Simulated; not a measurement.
# Bands by layer and vacuum level of the (001) face of hcp Tl (6-atom slab), part 3 of 4

Aim: the bands that angle-resolved photoemission would see on the (001) face of hcp Tl (6-atom slab), and the vacuum level.

DFT, PBEsol, plane-wave PAW, default files, scalar-relativistic (the session's first sound run).

So far, work function, upper face (eV): step 3 (relaxing the atoms) 3.74; step 4 (bands by layer) 3.74.

**5. With spin–orbit coupling**

This step: DFT, PBEsol, plane-wave PAW, default files, with spin-orbit coupling.

Spin–orbit coupling splits and shifts levels of heavy atoms, so the bands are solved again with spinors.

The input, input.yaml:

```yaml
crystal:
  lattice:
    - [3.456, 0.0, 0.0]
    - [-1.728, 2.9929837955, 0.0]
    - [0.0, 0.0, 29.8125]
  atoms:
    - { symbol: Tl, position: [0.3333333333, 0.6666666667, 0.7304164963] }
    - { symbol: Tl, position: [0.6666666667, 0.3333333333, 0.6376499576] }
    - { symbol: Tl, position: [0.3333333333, 0.6666666667, 0.546331237] }
    - { symbol: Tl, position: [0.6666666667, 0.3333333333, 0.453668763] }
    - { symbol: Tl, position: [0.3333333333, 0.6666666667, 0.3623500424] }
    - { symbol: Tl, position: [0.6666666667, 0.3333333333, 0.2695835037] }
kpoints:
  mp_grid: { grid: [12, 12, 1] }
  band_path:
    path:
      - [0.3333333333333, 0.3333333333333, 0.0]
      - [0.0, 0.0, 0.0]
      - [0.5, 0.0, 0.0]
      - [0.3333333333333, 0.3333333333333, 0.0]
    npoints: 20
scf:
  occupations: { method: fermi_dirac, width: 0.05 }
  n_extra_bands: 22
hamiltonian:
  xc: pbesol
  pseudopotentials: { kind: paw_fr }
output:
  forces: true
  write_potential: true
  volumetric_format: []
  fatbands: true
magnetization:
  noncollinear: true
  spin_orbit: true
```

Started as:

```bash
> dft run input.yaml --threads 2 --pin off --max-ram 6144MiB --backend cpu --events-out ev --progress --plain --runs-dir out
```

Numbers of over 12 decimals in the logs are rounded to 6 here.

Log:

```text
[...]
non-collinear run that drives no moment, with spin-orbit: no starting moment large enough to seed its density (crystal.atoms[].spin), no starting occupations that ask for one, no magnetisation constraint and no magnetic field, so the semilocal B_xc is pinned to zero
Crystal: 6 atoms, lattice volume = 308.373 Å³
Basis set: ecut = 420 eV, 5961 PW (Γ), exchange–correlation on 48×48×400 points (8 copies of the dense FFT grid, shifted against one another)
Bands: 100, of which v1, the nominal top of the filled ones, is band 78 counted from 1 (77 counted from 0)
Symmetry: 12 space group operations + 12 with time reversal
[...]
k-points: 19 of 144
Projection manifold: j_resolved (fully-relativistic pseudo-atomic orbitals)
[...]
SCF iter   1: F=—  HF=-67983.858767 eV  |F-HF|=—  |Δ(HF+E_count)|=         —  Δρ=1.08e-2  dr2=2.25e0  dr2_m=0.00e0 (ungated)  ethr=2.90e-3  |M|=0.00e0 ∫|m|=0.00e0 μB  |m|>n=0.0e0 m-floor=0.0e0 τ_xc=0.0e0  β_m=1.00  ⟨swp⟩=1.8  Hψ=5761  notcnv=0
[...]
spin=Noncollinear: LDOS preconditioning applied to the charge; magnetization (m_x, m_y, m_z) channels mix plain (no charge-response kernel on spin).
SCF iter   2: F=—  HF=-67983.655697 eV  |F-HF|=—  |Δ(HF+E_count)|=   2.03e-1  Δρ=9.97e-3  dr2=3.09e-1  dr2_m=0.00e0 (ungated)  ethr=2.89e-3  |M|=0.00e0 ∫|m|=0.00e0 μB  |m|>n=0.0e0 m-floor=0.0e0 τ_xc=0.0e0  β_m=0.85  ⟨swp⟩=2.5  Hψ=2274  notcnv=0  defer=42
[...]
SCF iter   9: F=-67983.547464 eV  HF=-67983.547464 eV  |F-HF|=9.87e-9  |Δ(HF+E_count)|=   1.65e-7  Δρ=1.74e-6  dr2=1.76e-8  dr2_m=0.00e0 (ungated)  ethr=1.28e-10  |M|=0.00e0 ∫|m|=0.00e0 μB  |m|>n=0.0e0 m-floor=0.0e0 τ_xc=0.0e0  ⟨swp⟩=18.9  Hψ=8089  notcnv=0
SCF 1 converged in 9 iterations: F = -67983.547464 eV  dr2 = 1.76e-8
[...]
SCF converged after 9 iterations
Magnetization: |M| = 0.0000 μB,  M = (+0.0000, +0.0000, +0.0000) μB
Absolute magnetization: 0.0000 μB (∫|m|)
  site 0: m = (+0.0000, +0.0000, +0.0000) μB, |m| = 0.0000 μB  (R = 1.41 Å)
  site 1: m = (+0.0000, +0.0000, +0.0000) μB, |m| = 0.0000 μB  (R = 1.39 Å)
  site 2: m = (+0.0000, +0.0000, +0.0000) μB, |m| = 0.0000 μB  (R = 1.39 Å)
  site 3: m = (+0.0000, +0.0000, +0.0000) μB, |m| = 0.0000 μB  (R = 1.39 Å)
  site 4: m = (+0.0000, +0.0000, +0.0000) μB, |m| = 0.0000 μB  (R = 1.39 Å)
  site 5: m = (+0.0000, +0.0000, +0.0000) μB, |m| = 0.0000 μB  (R = 1.41 Å)
Free energy (F): -67983.547464 eV
[...]
Internal energy: -67983.524104 eV  (E = F + TS)
E sigma→0 (E₀):  -67983.535784 eV
Entropy (-TS):   -0.023361 eV (-3.893 meV/atom)
Fermi energy:    3.917308 eV
[...]
--- Forces (eV/Å), atoms counted from 1 ---
  atom   1  Tl    -0.00000000    -0.00000000    -0.05223995
  atom   2  Tl     0.00000000    -0.00000000     0.02240151
  atom   3  Tl    -0.00000000     0.00000000     0.03110167
  atom   4  Tl     0.00000000    -0.00000000    -0.03110167
  atom   5  Tl     0.00000000     0.00000000    -0.02240151
  atom   6  Tl     0.00000000     0.00000000     0.05223995
  max |Σ_I F_I| component: 1.04e-17 eV/Å
--- Band table (eV; the first three rows and the last of 19) ---
  k-point 0: bands = [... 74 lower, 3.0410, 3.0410, 4.8655, 4.8655, 6.6028, 6.6028, 7.4510, 7.4510, ... 18 higher]
  k-point 1: bands = [... 74 lower, 3.1689, 3.1689, 4.9657, 4.9657, 6.6876, 6.6876, 7.5583, 7.5583, ... 18 higher]
  k-point 2: bands = [... 74 lower, 3.5325, 3.5325, 5.2235, 5.2235, 6.8537, 6.8537, 7.8222, 7.8222, ... 18 higher]
  k-point 18: bands = [... 74 lower, 2.9790, 2.9790, 3.0421, 3.0421, 3.4036, 3.4036, 3.7628, 3.7628, ... 18 higher]
```

Elapsed: 7.5 min, on 2 threads of Arm Neoverse V1, shared host; peak memory 2.2 GiB; 15 min of CPU time.

Numbers from this step:

| Quantity | Value |
| --- | --- |
| free energy | -67983.5475 eV |
| energy at zero smearing | -67983.5358 eV |
| smearing term TS | 0.02336 eV |
| Fermi energy | 3.917 eV |
| work function, upper face | 3.857 eV |
| work function, lower face | 3.857 eV |

Electronic bands along the path, in eV, zero at the Fermi level; # counts the bands kept:

| point | #9 | #10 | #13 | #14 | #15 | #16 | #17 | #18 |
| --- | --- | --- | --- | --- | --- | --- | --- | --- |
| K | -0.94 | -0.94 | -0.51 | -0.51 | -0.15 | -0.15 | -0.03 | -0.03 |
| halfway | 0.28 | 0.28 | 1.92 | 1.92 | 2.12 | 2.12 | 2.53 | 2.53 |
| Γ | -0.88 | -0.88 | 2.69 | 2.69 | 3.53 | 3.53 | 4.25 | 4.25 |
| halfway | 0.08 | 0.08 | 2.03 | 2.03 | 2.25 | 2.25 | 2.77 | 2.77 |
| M | -2.11 | -2.11 | -1.18 | -1.18 | -0.77 | -0.77 | -0.04 | -0.04 |
| halfway | -1.66 | -1.66 | -0.95 | -0.95 | -0.44 | -0.44 | 0.31 | 0.31 |
| K | -0.94 | -0.94 | -0.51 | -0.51 | -0.15 | -0.15 | -0.03 | -0.03 |

The two runs compared:

| quantity | this run | base run | difference |
| --- | --- | --- | --- |
| work function, upper face (eV) | 3.8571 | 3.7387 | 0.118 |
| work function, lower face (eV) | 3.8571 | 3.7387 | 0.118 |

One result that differs is the work function, upper face, 3.86 eV against 3.74 eV.

**6. With RPBE**

This step: DFT, RPBE, plane-wave PAW, default files, scalar-relativistic.

The run is repeated with RPBE on the same cell, to see how much the levels hang on the functional.

The input, input.yaml:

```yaml
crystal:
  lattice:
    - [3.456, 0.0, 0.0]
    - [-1.728, 2.9929837955, 0.0]
    - [0.0, 0.0, 29.8125]
  atoms:
    - { symbol: Tl, position: [0.3333333333, 0.6666666667, 0.7304164963] }
    - { symbol: Tl, position: [0.6666666667, 0.3333333333, 0.6376499576] }
    - { symbol: Tl, position: [0.3333333333, 0.6666666667, 0.546331237] }
    - { symbol: Tl, position: [0.6666666667, 0.3333333333, 0.453668763] }
    - { symbol: Tl, position: [0.3333333333, 0.6666666667, 0.3623500424] }
    - { symbol: Tl, position: [0.6666666667, 0.3333333333, 0.2695835037] }
kpoints:
  mp_grid: { grid: [12, 12, 1] }
scf:
  occupations: { method: fermi_dirac, width: 0.05 }
  n_extra_bands: 11
hamiltonian:
  xc: rpbe
  pseudopotentials: { kind: paw }
output:
  forces: true
  write_potential: true
  volumetric_format: []
  eigenstates:
    kpoints:
      - [0.33333333, 0.33333333, 0.0]
      - [0.31666667, 0.31666667, 0.0]
      - [0.3, 0.3, 0.0]
      - [0.28333333, 0.28333333, 0.0]
      - [0.26666667, 0.26666667, 0.0]
      - [0.25, 0.25, 0.0]
      # [... 40 more points ...]
      - [0.36666667, 0.26666667, 0.0]
      - [0.35, 0.3, 0.0]
    e_range: [-8.0, 4.0]
    unfold:
      supercell_matrix: [[1, 0, 0], [0, 1, 0], [0, 0, 1]]
      layers:
        axis: 3
        edges: [0.135412, 0.315967, 0.453616, 0.546384, 0.684033, 0.864588]
```

Log:

```text
[...]
Crystal: 6 atoms, lattice volume = 308.373 Å³
Basis set: ecut = 420 eV, 5961 PW (Γ), exchange–correlation on 48×48×400 points (8 copies of the dense FFT grid, shifted against one another)
Bands: 50, of which v1, the nominal top of the filled ones, is band 39 counted from 1 (38 counted from 0)
Symmetry: 12 space group operations
[...]
k-points: 19 of 144
[...]
SCF iter   1: F=—  HF=-68754.124759 eV  |F-HF|=—  |Δ(HF+E_count)|=         —  Δρ=1.78e-3  dr2=1.30e-2  ethr=1.77e-3  ⟨swp⟩=6.6  Hψ=3949  notcnv=0  defer=10
[...]
SCF iter   6: F=-68754.120482 eV  HF=-68754.120482 eV  |F-HF|=7.78e-8  |Δ(HF+E_count)|=   4.67e-7  Δρ=4.14e-6  dr2=5.54e-8  ethr=1.28e-10  ⟨swp⟩=14.7  Hψ=8102  notcnv=0
SCF 1 converged in 6 iterations: F = -68754.120482 eV  dr2 = 5.54e-8
[...]
WARN: The input density's exchange-correlation potential varies sharply where the density is thin. Do not read a vacuum level from v_tot or v_xc, or from such a field of the output density. On a cell that repeats whose density bears no net charge and no dipole along the vacuum's axis use v_es (v_loc + v_h of the components); under efield.dipole_correction with no amplitude use v_es + v_field, which holds any external [...]
SCF converged after 6 iterations
Free energy (F): -68754.120482 eV
[...]
Internal energy: -68754.095917 eV  (E = F + TS)
E sigma→0 (E₀):  -68754.108200 eV
Entropy (-TS):   -0.024564 eV (-4.094 meV/atom)
Fermi energy:    4.381544 eV
[...]
--- Forces (eV/Å), atoms counted from 1 ---
  atom   1  Tl     0.00000000    -0.00000000     0.32828924
  atom   2  Tl     0.00000000    -0.00000000     0.01314067
  atom   3  Tl    -0.00000000     0.00000000    -0.00763782
  atom   4  Tl     0.00000000    -0.00000000     0.00763782
  atom   5  Tl    -0.00000000     0.00000000    -0.01314067
  atom   6  Tl    -0.00000000     0.00000000    -0.32828924
  max |Σ_I F_I| component: 1.85e-17 eV/Å
--- Band table (eV; the first three rows and the last of 19) ---
  k-point 0: bands = [... 35 lower, -1.2992, 2.0117, 3.4304, 5.2396, 6.8183, 7.4387, 8.2947, 8.5799, ... 7 higher]
  k-point 1: bands = [... 35 lower, -1.2008, 2.1719, 3.5616, 5.3463, 6.9186, 7.5511, 8.3932, 8.6857, ... 7 higher]
  k-point 2: bands = [... 35 lower, -0.9042, 2.6375, 3.9385, 5.6318, 7.1699, 7.8650, 8.5309, 8.6351, ... 7 higher]
  k-point 18: bands = [... 35 lower, 0.2595, 3.1538, 3.5608, 3.7037, 3.7037, 4.2365, 4.5041, 4.5041, ... 7 higher]
```

Elapsed: 23 s, on 2 threads; peak memory 0.74 GiB.

Numbers from this step:

| Item | Value |
| --- | --- |
| free energy | -68754.1205 eV |
| energy at zero smearing | -68754.1082 eV |
| smearing term TS | 0.02456 eV |
| Fermi energy | 4.382 eV |
| work function, upper face | 3.478 eV |
| work function, lower face | 3.478 eV |

A(k,E), total over k along the path and E. Zero: Fermi level.

Values in eV⁻¹, 12 rows by 16 columns, each cell a mean:
```
1.36 2.65 1.99 2.91 0.29 0.87 1.08 1.02 0.50 1.64 1.31 1.16 0.49 1.73 2.02 1.27
2.72 2.46 2.58 1.51 1.05 0.77 0.31 0.51 0.97 1.40 2.03 1.43 0.87 0.51 2.46 2.90
3.05 1.44 3.24 1.20 0.16 0.39 0.86 0.64 0.17 0.58 1.93 1.59 0.79 0.99 1.72 2.90
3.48 4.48 2.00 0.89 1.01 0.69 0.20 0.38 0.99 0.96 2.07 1.15 1.12 1.14 1.36 3.08
2.51 1.20 0.11 0.47 0.75 0.50 0.94 0.78 0.41 0.90 0.59 2.50 2.08 2.19 3.26 2.85
0.15 0.10 0.05 0.04 0.39 1.02 0.99 1.01 0.83 0.08 0.05 1.12 2.60 2.37 0.99 0.16
0.14 0.13 0.07 0.03 0.03 0.07 0.14 0.10 0.04 0.03 0.05 0.11 0.23 0.18 0.13 0.13
2.80 2.19 1.07 0.19 0.03 0.03 0.03 0.03 0.03 0.05 0.58 1.23 0.47 0.53 1.66 2.59
3.45 1.68 1.17 1.00 0.56 0.07 0.05 0.06 0.19 0.95 1.11 1.62 3.76 3.96 3.72 3.87
0.42 1.83 1.27 1.03 0.76 1.05 1.02 1.04 0.97 0.84 0.99 1.48 2.21 2.12 1.25 0.19
0.05 0.89 1.54 1.02 0.93 0.99 0.69 0.86 1.06 0.85 1.27 1.75 0.29 0.12 0.07 0.05
0.03 0.07 1.44 1.34 1.06 0.52 0.50 0.42 0.88 1.15 1.57 0.64 0.04 0.04 0.03 0.02
```
Columns: k along the path (Å⁻¹) from 0 to 2.87; rows upwards: E (eV) from -7.7 to 2.65.

Peaks of A(k,E) at the labelled points: for each region the eleven nearest the zero at most, each over 6 % of that point's highest, and the highest may be left out; weight and spread sum the levels within three half widths or 0.3 eV, so near peaks share levels. Peaks of the spectral function, the first 40 of 78 rows:

| point | weight on | E (eV) | A (1/eV) | weight near the peak | rms spread of levels (eV) |
| --- | --- | --- | --- | --- | --- |
| K | total | -4.34 | 9.865 | 6 | 0.176 |
| K | total | -4.12 | 9.125 | 4 | 0.112 |
| K | total | -1.22 | 4.354 | 1 | 0 |
| K | total | -0.68 | 9.222 | 3 | 0.067 |
| K | total | -0.14 | 4.98 | 3 | 0.126 |
| K | total | 0.12 | 8.562 | 3 | 0.126 |
| K | total | 0.66 | 4.427 | 1 | 0 |
| K | total | 1.22 | 8.233 | 2 | 0 |
| K | total | 1.6 | 4.419 | 1 | 0 |
| K | total | 2.44 | 4.086 | 1 | 0 |
| K | top | -4.12 | 2.15 | 0.863 | 0.11 |
| K | top | -1.22 | 0.28 | 0.055 | 0 |
| K | top | -0.8 | 0.942 | 0.403 | 0.07 |
| K | top | -0.68 | 1.162 | 0.403 | 0.07 |
| K | top | -0.14 | 1.205 | 0.696 | 0.129 |
| K | top | 0.12 | 1.892 | 0.696 | 0.129 |
| K | top | 0.66 | 1.13 | 0.262 | 0 |
| K | top | 1.22 | 1.563 | 0.378 | 0 |
| K | top | 1.6 | 0.847 | 0.192 | 0 |
| K | top | 2.44 | 0.356 | 0.083 | 0 |
| K | middle | -4.56 | 2.199 | 0.612 | 0.07 |
| K | middle | -4.12 | 1.646 | 0.465 | 0.084 |
| K | middle | -1.22 | 1.146 | 0.276 | 0 |
| K | middle | -0.68 | 1.919 | 0.496 | 0.037 |
| K | middle | -0.14 | 0.989 | 0.372 | 0.131 |
| K | middle | 0.12 | 0.72 | 0.372 | 0.131 |
| K | middle | 0.66 | 0.531 | 0.117 | 0 |
| K | middle | 1.22 | 1.555 | 0.383 | 0 |
| K | middle | 1.6 | 0.554 | 0.119 | 0 |
| K | middle | 2.44 | 0.94 | 0.233 | 0 |
| Γ | total | -6.88 | 3.999 | 1 | 0 |
| Γ | total | -5.68 | 4.001 | 1 | 0 |
| Γ | total | -2.36 | 3.941 | 1 | 0 |
| Γ | total | -0.96 | 3.958 | 1 | 0 |
| Γ | total | 0.86 | 4.006 | 1 | 0 |
| Γ | total | 2.44 | 4.064 | 1 | 0 |
| Γ | top | -6.88 | 0.816 | 0.205 | 0 |
| Γ | top | -5.68 | 0.46 | 0.114 | 0 |
| Γ | top | -2.36 | 0.608 | 0.154 | 0 |
| Γ | top | -0.96 | 1.064 | 0.269 | 0 |

The planar mean, electrostatic potential oscillates, so the rows of the table below give means over windows of 2.76 Å about each position, cut where the curve ends. Its maxima inside the range that stand out by 2 % of the span (Å: eV): 9.4: 0.967, 12.2: 0.939, 14.9: 1.12, 17.6: 0.939, 20.4: 0.967. Its minima: 8.0: -12.2, 10.7: -12.1, 13.6: -12.2, 16.2: -12.2, 19.1: -12.1, 21.8: -12.2.

From the Fermi level. Planar mean, electrostatic potential against z; means over each step:

z (Å), planar mean, electrostatic potential (eV) and a bar from the least value:
```
     1.38        3.5 ##############################
     4.14        3.5 ##############################
     6.90       -2.4 ##########
     9.66       -5.4 
    12.42       -5.6 
    15.18       -5.4 #
    17.94       -5.6 
    20.70       -5.4 
    23.46        0.6 ####################
    26.22        3.5 ##############################
    28.98        3.5 ##############################
```

Levels are drawn here with a half width of 0.08 eV, so heights of A(k,E) don't compare between steps with other widths.

Side by side:

| quantity | this run | base run | difference |
| --- | --- | --- | --- |
| work function, upper face (eV) | 3.478 | 3.7387 | -0.261 |
| work function, lower face (eV) | 3.478 | 3.7387 | -0.261 |

One result that differs is the work function, upper face, 3.48 eV against 3.74 eV.

**7. Maps in the surface zone**

This step: DFT, PBEsol, plane-wave PAW, default files, scalar-relativistic.

Analysers record intensity over the zone at fixed energy, so the same weights are taken on a square grid of wave vectors.

input.yaml, the sections that differ from step 6:

```yaml
hamiltonian:
  xc: pbesol
  pseudopotentials: { kind: paw }
output:
  forces: true
  write_potential: true
  volumetric_format: []
  eigenstates:
    kpoints:
      - [0.2838486, -0.2621296, 0.0]
      - [0.3733675, -0.3068891, 0.0]
      - [0.4628864, -0.3516485, 0.0]
      - [-0.4475946, -0.396408, 0.0]
      - [-0.3580757, -0.4411675, 0.0]
      - [-0.2685568, -0.4859269, 0.0]
      # [... 73 more points ...]
      - [-0.0895189, 0.0447595, 0.0]
      - [0.0, 0.0, 0.0]
    e_range: [-3.0, 1.5]
    unfold:
      supercell_matrix: [[1, 0, 0], [0, 1, 0], [0, 0, 1]]
      layers:
        axis: 3
        edges: [0.135412, 0.315967, 0.453616, 0.546384, 0.684033, 0.864588]
# crystal, kpoints, scf: as in step 6
```

Log:

```text
[...]
Crystal: 6 atoms, lattice volume = 308.373 Å³
Basis set: ecut = 420 eV, 5961 PW (Γ), exchange–correlation on 48×48×400 points (8 copies of the dense FFT grid, shifted against one another)
Bands: 50, of which v1, the nominal top of the filled ones, is band 39 counted from 1 (38 counted from 0)
Symmetry: 12 space group operations
[...]
k-points: 19 of 144
[...]
SCF iter   1: F=—  HF=-67773.594022 eV  |F-HF|=—  |Δ(HF+E_count)|=         —  Δρ=2.04e-3  dr2=2.42e-2  ethr=1.77e-3  ⟨swp⟩=6.9  Hψ=4057  notcnv=0  defer=13
[...]
SCF iter   7: F=-67773.586283 eV  HF=-67773.586283 eV  |F-HF|=1.83e-8  |Δ(HF+E_count)|=   7.20e-8  Δρ=2.51e-6  dr2=3.78e-8  ethr=1.28e-10  ⟨swp⟩=15.8  Hψ=7551  notcnv=0
SCF 1 converged in 7 iterations: F = -67773.586283 eV  dr2 = 3.78e-8
[...]
SCF converged after 7 iterations
Free energy (F): -67773.586283 eV
[...]
Internal energy: -67773.561668 eV  (E = F + TS)
E sigma→0 (E₀):  -67773.573976 eV
Entropy (-TS):   -0.024614 eV (-4.102 meV/atom)
Fermi energy:    4.065156 eV
[...]
--- Forces (eV/Å), atoms counted from 1 ---
  atom   1  Tl    -0.00000000    -0.00000000    -0.00515058
  atom   2  Tl     0.00000000    -0.00000000    -0.00319957
  atom   3  Tl     0.00000000     0.00000000     0.00452950
  atom   4  Tl     0.00000000    -0.00000000    -0.00452950
  atom   5  Tl    -0.00000000     0.00000000     0.00319957
  atom   6  Tl     0.00000000     0.00000000     0.00515058
  max |Σ_I F_I| component: 1.62e-17 eV/Å
--- Band table (eV; the first three rows and the last of 19) ---
  k-point 0: bands = [... 35 lower, -1.6012, 1.6902, 3.1183, 4.9558, 6.6867, 7.4854, 8.2602, 8.5218, ... 7 higher]
  k-point 1: bands = [... 35 lower, -1.5034, 1.8512, 3.2498, 5.0623, 6.7820, 7.5971, 8.3620, 8.6235, ... 7 higher]
  k-point 2: bands = [... 35 lower, -1.2084, 2.3191, 3.6276, 5.3447, 7.0025, 7.9006, 8.2547, 8.5663, ... 7 higher]
  k-point 18: bands = [... 35 lower, -0.0446, 2.8327, 3.2403, 3.3865, 3.3865, 3.9144, 4.1880, 4.1880, ... 7 higher]
```

Elapsed: 34 s, on 2 threads; peak memory 0.93 GiB.

This step gave:

- free energy: -67773.5863 eV
- energy at zero smearing: -67773.5740 eV
- smearing term TS: 0.02461 eV
- Fermi energy: 4.065 eV
- work function, upper face: 3.739 eV
- work function, lower face: 3.739 eV

A(k, E = +0.00 eV), top over kx and ky. Zero: Fermi level; centre [0, 0, 0]; axes [1, 0, 0], [0, 1, 0].

Ten even steps from '_' (0.02 eV⁻¹) to '@' (1.40 eV⁻¹):
```
..--____::@@::**--**::@@::____--..
::....--++....______....++--....::
--__::::**....______....**::::__--
..::____::@@**..__..**@@::____::..
::++____..**::::..::::**..____++::
--______....__==++==__....______--
++..____**..::______::..**____..++
----++..::==__________==::..++----
++--++..__++__________++__..++--++
----++..::==__________==::..++----
++..____**..::______::..**____..++
--______....__==++==__....______--
::++____..**::::..::::**..____++::
..::____::@@**..__..**@@::____::..
--__::::**....______....**::::__--
::....--++....______....++--....::
..--____::@@::**--**::@@::____--..
```
Columns: kx (Å⁻¹) from -1.30 to 1.30; rows upwards: ky (Å⁻¹) from -1.30 to 1.30.

(Part 3 of 4 ends here.)

[Logs are printed without paths, hosts, clocks, repeated set-up lines and the standing remarks that a program may print on its own settings, such as how far it seeks lower states.]

[Hosts, paths, dates, database ids (printed as entryN), source tags and the programs' standing remarks are cut or masked in the printed files.]

[Maps of the electrostatic potential energy from the program leave out the sawtooth potential of an applied field or a dipole correction, so their vacuum need not be flat; work functions include it.]
